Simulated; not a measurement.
# V_Si (0) in a 48-atom cell of ThSiO4 (I4_1/amd), part 2 of 2

Aim: the structure, spin and electronic states of V_Si in ThSiO4 (I4_1/amd) with charge 0. The model is a cell of 48 host atoms with 1 Si taken out.

Plane-wave PAW DFT, PBEsol; relaxation and single points of a defect supercell.

So far: Starting point; Geometry, PBEsol.

### 3. Levels and charges at this geometry

Level of this step: plane-wave PAW DFT, PBEsol; single point of a neutral defect supercell on the structure relaxed with PBEsol.

This run also reports how far each state near the gap is spread.

The input, q0.point/input.yaml:

```yaml
crystal:
  checkpoint: "../q0.relax_smeared.run"
  host: checkpoint
basis:
  ecutwfc: 420
  xc_grid: 2
hamiltonian:
  xc: pbesol
kpoints:
  mp_grid: { grid: [1, 1, 1] }
scf:
  occupations: { method: fermi_dirac, width: 0.01 }
  max_iter: 80
output:
  forces: true
  eigenvalues: true
  charged_corrections:
    epsilon: [3.7, 3.7, 3.93]
    static_epsilon: [13.47, 13.47, 11.97]
    defect_position: [0.5, 0.5, 0.5]
  eigenstates: { localisation: true }
  populations: true
  band_densities: [{ bands: [v1, v1] }, { bands: [c1, c1] }]
  write_density: true
  write_potential: true
  volumetric_format: npy
checkpoint:
  read: "../q0.relax_smeared.run"
  write: "../q0.point.run"
  compress: false
  write_wavefunctions: false
  write_every: 100000
```

Launch:

```sh
$ dft run input.yaml --threads 4 --pin off --max-ram 7536MiB --backend cpu --events-out ev --progress --plain --runs-dir out
```

Numbers of over 12 decimals in the logs are rounded to 6 here.

The program printed:

```text
[...]
crystal.checkpoint: the structure is that of <dir>, a `relax` run, at its step 7: its result, under pbesol at a charge of 0 e; 47 atoms read, 0 with a starting moment; crystal.structure_sha256 for this input is
Th: projections on atomic orbitals take those of the free atom [Xe 4f14 5d10] 5f0 6s2 6p6 6d2 7s2, of charge +0.00 (hamiltonian.pseudopotentials.projection_atoms); [...]
[...]
Crystal: 47 atoms, lattice volume = 640.664 Å³
Basis set: ecut = 420 eV, 12505 PW (Γ), exchange–correlation on 128×128×144 points (8 copies of the dense FFT grid, shifted against one another)
Bands: 205, of which v1, the nominal top of the filled ones, is band 158 counted from 1 (157 counted from 0)
Symmetry: 1 space group operations
[...]
k-points: 1
[...]
Stability of the state it starts from, as read at its close in the unpolarized treatment: not read negative (Ritz values of 1 − χ₀K, real part plus size of imaginary part, from 1.1 to 1.3, by its mixing steps under no symmetry)
[...]
SCF iter   1: F=—  HF=-126812.856487 eV  |F-HF|=—  |Δ(HF+E_count)|=         —  Δρ=2.93e-6  dr2=7.07e-8  ethr=7.07e-11  ⟨swp⟩=4.0  Hψ=505  notcnv=0
[...]
SCF iter   3: F=-126812.856487 eV  HF=-126812.856487 eV  |F-HF|=2.81e-9  |Δ(HF+E_count)|=   3.81e-8  Δρ=8.49e-7  dr2=5.24e-9  ethr=2.24e-11  ⟨swp⟩=7.0  Hψ=1252  notcnv=0
SCF 1 converged in 3 iterations: F = -126812.856487 eV  dr2 = 5.24e-9
[...]
SCF converged after 3 iterations
Free energy (F): -126812.856487 eV
[...]
Internal energy: -126812.856195 eV  (E = F + TS)
E sigma→0 (E₀):  -126812.856341 eV
Entropy (-TS):   -0.000293 eV (-0.006 meV/atom)
Fermi energy:    7.196988 eV
[...]
--- Forces (eV/Å), atoms counted from 1 ---
  atom   1  Th    -0.00008060     0.00057023    -0.00010343
  atom   2  Th     0.00059694    -0.00017564    -0.00059314
  [... 1 atom left out ...]
  atom   4  Th     0.00002797    -0.00070877     0.00080542
  [... 12 atoms left out ...]
  atom  17  O      0.00077328    -0.00014218    -0.00092079
  [... 5 atoms left out ...]
  atom  23  O     -0.00024242     0.00002459    -0.00034948
  [... 2 atoms left out ...]
  atom  26  O      0.00040492    -0.00051075     0.00056411
  [... 3 atoms left out ...]
  atom  30  O     -0.00285979     0.00088217    -0.00026268
  [... 2 atoms left out ...]
  atom  33  O      0.00031805    -0.00102955     0.00104992
  [... 3 atoms left out ...]
  atom  37  O      0.00014722    -0.00020305     0.00090594
  [... 2 atoms left out ...]
  atom  40  O      0.00053779     0.00087144    -0.00105284
  [... 5 atoms left out ...]
  atom  46  O      0.00076910     0.00179106    -0.00013467
  [... 1 atom left out ...]
  max |Σ_I F_I| component: 1.89e-5 eV/Å
--- Band table (eV) ---
[...]
--- Löwdin populations: 47 sites ---
  site symbol       q [e]
     0     Th     10.7942
     1     Th     10.8320
  [... 1 atom left out ...]
     3     Th     10.8321
  [... 12 atoms left out ...]
    16      O      6.3146
  [... 5 atoms left out ...]
    22      O      6.5886
  [... 2 atoms left out ...]
    25      O      6.5886
  [... 3 atoms left out ...]
    29      O      6.3146
  [... 2 atoms left out ...]
    32      O      6.3146
  [... 3 atoms left out ...]
    36      O      6.5885
  [... 2 atoms left out ...]
    39      O      6.5887
  [... 5 atoms left out ...]
    45      O      6.3147
  [... 1 atom left out ...]
  spilling = 0.006825 (of n_electrons = 316.000000)
--- Band densities, each state counted as filled ---
  window                                       electrons  max residual (eV)  cut levels
  bands: [v1, v1]                               2.000000             2.9e-9           0
  bands: [c1, c1]                               2.000000             4.5e-6           1
```

Elapsed: 3.6 s, on 4 threads of Arm Neoverse V2, shared host; peak memory 0.72 GiB.

From eigenstates.tsv, first k-point; energies on the run's zero. The participation number counts the atoms that a state is spread over, of 47; bands count from 0.

```
spin  band  energy (eV)  occupation  participation  largest share on  share
both   152        6.795        2.00           19.8               O28   0.08
both   153        7.011        2.00           16.1               O18   0.09
both   154        7.011        2.00           16.1               O34   0.09
both   155        7.093        2.00            9.5               O33   0.16
both   156        7.107        2.00           27.7               O17   0.06
both   157        7.124        2.00           20.7               O30   0.09
both   158        7.275        0.00           11.5               O17   0.18
both   159        7.275        0.00           11.5               O33   0.18
both   160       12.396        0.00           20.9               Th1   0.11
both   161       12.610        0.00            7.0               Th3   0.24
both   162       12.651        0.00           12.1               Th3   0.15
```

Under PBEsol at the zone centre alone, the highest filled state is spread over 21 of 47 atoms, and the lowest empty one, 0.15 eV above it, is spread over 12 of 47 atoms.

Valence electrons by atom (Löwdin), nearest atoms first, with the excess over far atoms of the same element, which can also hold differences between inequivalent host sites (the log counts sites from 0):

```
atom  distance from the centre (Å)  electrons  excess
 O17                          1.83      6.315  -0.306
 O33                          1.83      6.315  -0.306
 O46                          1.83      6.315  -0.306
 O30                          1.83      6.315  -0.306
 Th2                          3.09     10.832   0.038
 Th4                          3.09     10.832   0.038
 O40                          3.50      6.589  -0.032
 O26                          3.51      6.589  -0.032
```

Smooth density of the highest filled band in the ac plane at fractional y = 0.500, through the centre, with atoms of Th and O within 0.45 Å of it.

Values in units of 1e-2 Å⁻³, 13 rows by 16 columns, each cell a mean:
```
0.0 0.0 0.0 0.0 0.0 0.0 0.0 0.0 0.0 0.0 0.0 0.2 1.2 0.5 0.0 0.0
0.0 0.1 0.6 0.1 0.0 0.1 0.1 0.1 0.0 0.0 0.0 0.1 0.9 1.1 0.2 0.0
0.0 0.0 0.3 0.1 0.0 0.0 0.0 0.0 0.0 0.1 0.1 0.0 0.0 0.1 0.1 0.0
0.0 0.0 0.0 0.0 0.0 0.0 0.0 0.0 0.0 0.0 0.1 0.1 0.0 0.0 0.0 0.0
0.0 0.0 0.0 0.2 0.2 0.0 0.0 0.1 0.1 0.0 0.0 0.0 0.0 0.0 0.0 0.0
0.1 0.0 0.1 1.0 4.6 0.9 0.0 0.0 0.1 0.0 0.0 0.0 0.0 0.1 0.0 0.0
0.0 0.0 0.3 0.2 3.9 9.1 0.6 0.0 0.0 0.0 0.0 0.0 0.0 0.6 0.4 0.0
0.0 0.0 0.1 0.2 0.3 3.1 1.5 0.2 0.1 0.1 0.2 0.3 0.0 0.0 0.0 0.0
0.0 0.0 0.0 0.0 0.0 0.1 0.2 0.1 0.1 0.7 4.6 8.4 1.3 0.1 0.0 0.0
0.0 0.1 0.6 0.7 0.1 0.0 0.0 0.0 0.0 0.2 3.1 4.9 1.3 0.2 0.0 0.0
0.0 0.0 0.4 1.6 0.5 0.0 0.0 0.0 0.0 0.0 0.1 0.2 0.1 0.2 0.0 0.0
0.0 0.0 0.0 0.1 0.2 0.0 0.0 0.0 0.0 0.0 0.0 0.0 0.1 0.3 0.1 0.1
0.0 0.0 0.0 0.0 0.0 0.0 0.0 0.0 0.0 0.0 0.0 0.0 0.0 0.0 0.0 0.0
```
Columns run along a (9.5 Å), rows up along c (10.1 Å). Atoms in or near the plane, at fractional coordinates: Th at (0.50, 0.00), O at (0.87, 0.45), O at (0.69, 0.31), O at (0.31, 0.50), O at (0.13, 0.87).

Smooth density of the lowest empty band in the ac plane at fractional y = 0.500, through the centre, with atoms of Th and O within 0.45 Å of it.

Ten steps, logarithmic in the rise over the least value, from '0' (0.00 Å⁻³) to '9' (0.39 Å⁻³), each cell a mean:
```
111000000000000000000000000
233200000000000000000000000
135300000000000000000000000
012232000000000000000000000
000243100000000000000000000
000122100000000000000000000
000000000000000000000000000
000000000000000000000000000
000000011000000000000000000
000011234200000000000000000
000013557631000000001101100
000013699963000000001232431
000101589764100000000243442
100121145433100233210023232
000012102210000257641001001
000000100000000158973000000
000000000000000014886200000
000000000000000002698520000
000000000000000000356531000
000000000000000000012210000
000000000000000000000100000
000000000000000000001221000
000000000000000000000111000
000000000000000000000000000
```
Columns run along a (9.5 Å), rows up along c (10.1 Å). Atoms in or near the plane, at fractional coordinates: Th at (0.50, 0.00), O at (0.87, 0.45), O at (0.69, 0.31), O at (0.31, 0.50), O at (0.13, 0.87).

Electrostatic potential energy in the ac plane at fractional y = 0.500, through the centre, with atoms of Th and O within 0.45 Å of it. With pseudopotentials it is smooth inside the atoms' cores, unlike the true potential.

Ten even steps from '0' (-40 eV) to '9' (16 eV), each cell a mean:
```
888888999874000016886688778
886778899987410015887678888
962257899999864346899999999
984127899999988778899999999
998547899999999988999999999
999989999999999999999999999
999999999999999999999999999
999999999999999999999889999
999999999999999999998888899
888999889999999999998877889
888888523799999999999876788
876677510279999999999842478
875446741159999999999962148
876434676579999999999996348
987644578999999986789999889
998876678999999982137999999
999988888999999994003899999
999987788999999998412799999
999997578999999999876788999
999999888888899999887777899
999999998876678899886545789
999999998752125789987533578
899999998730000478988643468
888889999850000047888876667
```
Columns run along a (9.5 Å; values clipped at the 3rd and 97th percentile), rows up along c (10.1 Å). Atoms in or near the plane, at fractional coordinates: Th at (0.50, 0.00), O at (0.87, 0.45), O at (0.69, 0.31), O at (0.31, 0.50), O at (0.13, 0.87).

### 4. One more run at this charge

The first relaxation is repeated from undisplaced atoms, with a change in its input.

The input, q0.try0/input.yaml:

```yaml
crystal:
  lattice:
    - [0.0, 7.12975487, 6.30160584]
    - [7.12975487, 0.0, 6.30160584]
    - [7.12975487, 7.12975487, 0.0]
  atoms:
    - { symbol: Th, position: [0.0, 0.0, 0.5] }
    - { symbol: Th, position: [0.25, 0.25, 0.75] }
[... 1 atom line left out ...]
    - { symbol: Th, position: [0.75, 0.75, 0.25] }
[... 12 atom lines left out ...]
    - { symbol: O, position: [0.49484005, 0.67207044, 0.50515995] }
[... 5 atom lines left out ...]
    - { symbol: O, position: [0.86984005, 0.54707044, 0.45292956] }
[... 2 atom lines left out ...]
    - { symbol: O, position: [0.54707044, 0.86984005, 0.13015995] }
    - { symbol: O, position: [0.79707044, 0.11984005, 0.38015995] }
[... 2 atom lines left out ...]
    - { symbol: O, position: [0.67207044, 0.49484005, 0.32792956] }
[... 2 atom lines left out ...]
    - { symbol: O, position: [0.32792956, 0.50515995, 0.49484005] }
[... 3 atom lines left out ...]
    - { symbol: O, position: [0.45292956, 0.13015995, 0.54707044] }
[... 2 atom lines left out ...]
    - { symbol: O, position: [0.13015995, 0.45292956, 0.86984005] }
[... 2 atom lines left out ...]
    - { symbol: O, position: [0.88015995, 0.20292956, 0.61984005] }
[... 2 atom lines left out ...]
    - { symbol: O, position: [0.50515995, 0.32792956, 0.67207044] }
    - { symbol: O, position: [0.75515995, 0.57792956, 0.92207044] }
  host:
    repeats: [1, 1, 1]
    atoms:
      - { symbol: Th, position: [0.0, 0.0, 0.5] }
      - { symbol: Th, position: [0.25, 0.25, 0.75] }
      # ... 46 more atoms of the perfect host
basis:
  ecutwfc: 420
  xc_grid: 2
hamiltonian:
  xc: pbesol
kpoints:
  mp_grid: { grid: [1, 1, 1] }
scf:
  occupations: { method: fermi_dirac, width: 0.01 }
  max_iter: 80
output:
  forces: true
  charged_corrections:
    epsilon: [3.7, 3.7, 3.93]
    static_epsilon: [13.47, 13.47, 11.97]
    defect_position: [0.5, 0.5, 0.5]
relax:
  f_tol: 0.02
  max_steps: 40
  escape_saddle: false
```

The program printed:

```text
[...]
Crystal: 47 atoms, lattice volume = 640.664 Å³
Basis set: ecut = 420 eV, 12505 PW (Γ), exchange–correlation on 128×128×144 points (8 copies of the dense FFT grid, shifted against one another)
Bands: 205, of which v1, the nominal top of the filled ones, is band 158 counted from 1 (157 counted from 0)
Symmetry: 8 space group operations
[...]
k-points: 1
[...]
SCF iter   1: F=—  HF=-126812.729875 eV  |F-HF|=—  |Δ(HF+E_count)|=         —  Δρ=2.61e-2  dr2=3.96e0  ethr=1.77e-3  ⟨swp⟩=7.0  Hψ=840  notcnv=0  defer=4
[...]
SCF iter  12: F=-126811.928679 eV  HF=-126811.928681 eV  |F-HF|=2.12e-6  |Δ(HF+E_count)|=   1.61e-6  Δρ=1.83e-5  dr2=2.45e-6  ethr=3.16e-9  ⟨swp⟩=4.0  Hψ=530  notcnv=0
SCF 1 converged in 12 iterations: F = -126811.928679 eV  dr2 = 2.45e-6
[...]
relax step   1: F+E_penalty+E_count = -126811.92867907 eV  Δ(F+E_penalty+E_count) = +0.000e0 eV  max|allowed force component| = 2.173e0 eV/Å  Δτ_max = 0.0000 Å  (12 SCF iters, dr2 threshold 1.00e-5 eV, accepted)
[...]
relax step   2: F+E_penalty+E_count = -126812.45339356 eV  Δ(F+E_penalty+E_count) = -5.247e-1 eV  max|allowed force component| = 2.041e0 eV/Å  Δτ_max = 0.1690 Å  (13 SCF iters, dr2 threshold 1.00e-4 eV, accepted)
[...]
relax step   5: F+E_penalty+E_count = -126812.85288530 eV  Δ(F+E_penalty+E_count) = -2.178e-2 eV  max|allowed force component| = 1.477e-1 eV/Å  Δτ_max = 0.0186 Å  (7 SCF iters, dr2 threshold 4.67e-6 eV, accepted)
[...]
relax step   8: F+E_penalty+E_count = -126812.85644219 eV  Δ(F+E_penalty+E_count) = -2.273e-4 eV  max|allowed force component| = 1.316e-2 eV/Å  Δτ_max = 0.0023 Å  (7 SCF iters, accepted)
NSCF: frozen V_eff on 1 k-points
[...]
SCF converged after 7 iterations
Free energy (F): -126812.856442 eV
[...]
Internal energy: -126812.856158 eV  (E = F + TS)
E sigma→0 (E₀):  -126812.856300 eV
Entropy (-TS):   -0.000284 eV (-0.006 meV/atom)
Fermi energy:    7.196968 eV
[...]
--- Forces (eV/Å), atoms counted from 1 ---
  atom   1  Th    -0.00000000     0.00000000     0.00000000
  atom   2  Th     0.00000000     0.00000000     0.00184714
  [... 1 atom left out ...]
  atom   4  Th     0.00000000     0.00000000    -0.00184714
  [... 12 atoms left out ...]
  atom  17  O      0.00208062     0.00000000    -0.00021511
  [... 5 atoms left out ...]
  atom  23  O     -0.00000000    -0.00196974     0.00120866
  [... 2 atoms left out ...]
  atom  26  O     -0.00000000     0.00196974     0.00120866
  [... 3 atoms left out ...]
  atom  30  O     -0.00208062     0.00000000    -0.00021511
  [... 2 atoms left out ...]
  atom  33  O      0.00000000    -0.00208062     0.00021511
  [... 3 atoms left out ...]
  atom  37  O      0.00196974     0.00000000    -0.00120866
  [... 2 atoms left out ...]
  atom  40  O     -0.00196974     0.00000000    -0.00120866
  [... 5 atoms left out ...]
  atom  46  O      0.00000000     0.00208062     0.00021511
  [... 1 atom left out ...]
  max |Σ_I F_I| component: 3.47e-18 eV/Å
--- Band table (eV) ---
[...]
--- Relaxed structure (8 steps of the walk, 8 accepted, 0 SCFs on fresh bases) ---
  F+E_penalty+E_count = -126812.85644219 eV   max|allowed force component| = 1.316e-2 eV/Å
  atoms:
    - { symbol: Th, position: [-1.9879753491714889e-19, -1.9879753491714889e-19, 0.500000] }
    - { symbol: Th, position: [0.254832, 0.254832, 0.745168] }
    [... 1 atom left out ...]
    - { symbol: Th, position: [0.745168, 0.745168, 0.254832] }
[...]
- { symbol: O, position: [0.500983, 0.692438, 0.499017] }
[...]
- { symbol: O, position: [0.871227, 0.546608, 0.453392] }
[...]
- { symbol: O, position: [0.546608, 0.871227, 0.128773] }
[...]
- { symbol: O, position: [0.692438, 0.500983, 0.307562] }
    [... 2 atoms left out ...]
    - { symbol: O, position: [0.307562, 0.499017, 0.500983] }
    [... 3 atoms left out ...]
    - { symbol: O, position: [0.453392, 0.128773, 0.546608] }
    [... 2 atoms left out ...]
    - { symbol: O, position: [0.128773, 0.453392, 0.871227] }
    [... 5 atoms left out ...]
    - { symbol: O, position: [0.499017, 0.307562, 0.692438] }
    [... 1 atom left out ...]
```

Wall time 22 s (4 threads); peak memory 0.75 GiB.

The change under test: symmetric start. Keys that steer the run, such as step limits, occupations and the start, can differ too, as the input shows.

Relaxation path:

```
step  energy less that of the first step (eV)  largest force component (eV/Å)
   1                                   0.0000                          2.1733
   2                                  -0.5247                          2.0411
   3                                  -0.8327                          0.5022
   4                                  -0.9024                          0.2735
   5                                  -0.9242                          0.1477
   6                                  -0.9274                          0.0221
   7                                  -0.9275                          0.0438
   8                                  -0.9278                          0.0132
```

Forces are held to the 8 operations that the run works with; a distortion that breaks them can't arise in this run.

The atoms that moved most (Å):

```
atom      dx      dy      dz  length
 O17   0.101   0.000   0.167   0.195
 O30  -0.101   0.000   0.167   0.195
 O46   0.000   0.101  -0.167   0.195
 O33   0.000  -0.101  -0.167   0.195
 Th8   0.092   0.000   0.023   0.095
 Th5   0.000   0.092  -0.023   0.095
 Th6  -0.092   0.000   0.023   0.095
 Th7   0.000  -0.092  -0.023   0.095
```

With the change (symmetric start) the relaxation ends 0.000 eV above the first, level with it.

From the caveats of place-levels on the PBEsol run of this state at the zone centre alone, each cut to its opening words:

- charge 0: its only k-point is the zone centre, where a defect's energies can be off by tenths of an eV or more
- charge 0: its alignment with the host at atomic sites is doubtful: the cell is too small to show whether the defect's potential has decayed: take a larger one

The relaxation ends 20 meV an atom lower, with a largest force component of 0.013 eV/Å.

### 5. Outcome

- charge: 0
- total moment: none, the run has no spin polarisation
- energy over the lowest state of this charge, uncorrected: 0.16 eV
- energy gained in the first finished relaxation of this state as set up: 1.94 eV, from the randomly displaced start
- largest displacement from the ideal sites: 0.20 Å
- atoms nearest to the centre: O 1.83, O 1.83, O 1.83, O 1.83, Th 3.09, Th 3.09 Å
- highest filled state at the first k-point: spread over 21 of 47 atoms
- lowest empty state at the first k-point: 0.15 eV above it, spread over 12 of 47 atoms

In words: At charge 0 the cell relaxes by 1.94 eV from its start (a figure that depends in part on that start) in its first finished relaxation; after the last one (PBEsol) atoms stand up to 0.20 Å from the ideal sites; at the first k-point the highest filled state is spread over 21 of 47 atoms and the lowest empty one lies 0.15 eV above it. place-levels (PBEsol) holds charge 0 at 2 μB (lowest) and 0 μB (0.16 eV over the lowest), and puts (0/−1) at 0.16 eV above the valence top, with a gap of 4.98 eV. Another run of this charge, with another spin or start, lies 0.16 eV lower under PBEsol at the zone centre alone, a margin that sampling or further relaxation can turn. The energy fell by 1.936 eV from the randomly displaced start; against the sites as typed, O17 ends farthest off, by 0.20 Å, once the mean shift is taken out. With the change (symmetric start) the relaxation ends 0.000 eV above the first, level with it. Fixed occupations did not converge here, and a width of 0.01 eV did. Limits: sampling at the zone centre alone can move energies of charged and open-shell states by tenths of an eV or more in cells of this size; PBEsol makes the gap too small and tends to spread out bound carriers; spin–orbit coupling, which can matter with heavy atoms, is left out.

[Logs are printed without paths, hosts, clocks, repeated set-up lines and the standing remarks that a program may print on its own settings, such as how far it seeks lower states.]

[Hosts, paths, dates, database ids (printed as entryN), source tags and the programs' standing remarks are cut or masked in the printed files.]

[A defect's name tells the site on which it was built; relaxed atoms can leave that site.]

[For some hosts the program warned that the k-mesh of the response run may be too coarse for force constants and the static dielectric constant; such warnings are not shown here.]
